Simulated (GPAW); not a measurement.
Records of electronic-structure calculations.

Screening of a field by a 7-layer slab of Y(0001). The cell holds 7 atoms: 7 Y. Cell: a = 3.650 Å, b = 3.650 Å, c = 35.202 Å, α = 90.0°, β = 90.0°, γ = 60.0°. Vacuum lies along c. The calculation used GPAW, PAW setups; slab in vacuum (and 2 further levels or steps) in GPAW 26.7.0, with mode pw, cutoff 400 eV, PBE, k mesh (10, 10), fermi-dirac smearing, smearing width 0.1 eV, nbands 160, dipole on, probe 6.8 Å in one of its runs. The work function, upper and lower face is 3.358 and 3.374 eV and the dipole along the normal is 0.00108 e Å. The induced dipole per field is 1.44 e Å per V/Å and the out-of-plane polarisability per area, α/(ε0 A) is 22.6 Å. It took 9 runs, 1.9 h in all on 1 thread of Intel Xeon 6975P-C (Granite Rapids), shared host (the runs of this entry). The field induces 1.44 e Å per V/Å, a polarisable thickness α/(ε0 A) of 22.6 Å beside 17.1 Å between the outermost nuclei. A perfect conductor would give the distance between its two image planes; a dielectric of thickness t gives t(1 - 1/ε). The measured value for polycrystalline Y, which weights the faces of low work function, is 3.1 eV (as compiled in "Anisotropic work function of elemental crystals", 2019, arxiv:1902.07811); the relaxed upper face lies 0.26 eV over it with PBE. Measured work functions scatter by a tenth of an eV or more between methods. The in-plane lattice was kept as typed, which isn't the functional's own and leaves some strain; spin-orbit coupling and temperature are left out.

```xyz
7
Lattice="3.6500 0.0000 0.0000 1.8250 3.1610 0.0000 0.0000 0.0000 35.2024" Properties=species:S:1:pos:R:3
Y     0.0000    0.0000    9.0000
Y     3.6500    2.1073   11.8671
Y     0.0000    0.0000   14.7341
Y     3.6500    2.1073   17.5986
Y     0.0000    0.0000   20.4757
Y     3.6500    2.1073   23.3630
Y     0.0000    0.0000   26.1439
```

[Logs are printed without paths, hosts, clocks, repeated set-up lines and the standing remarks that a program may print on its own settings, such as how far it seeks lower states.]

[Hosts, paths, dates, database ids (printed as entryN), source tags and the programs' standing remarks are cut or masked in the printed files.]
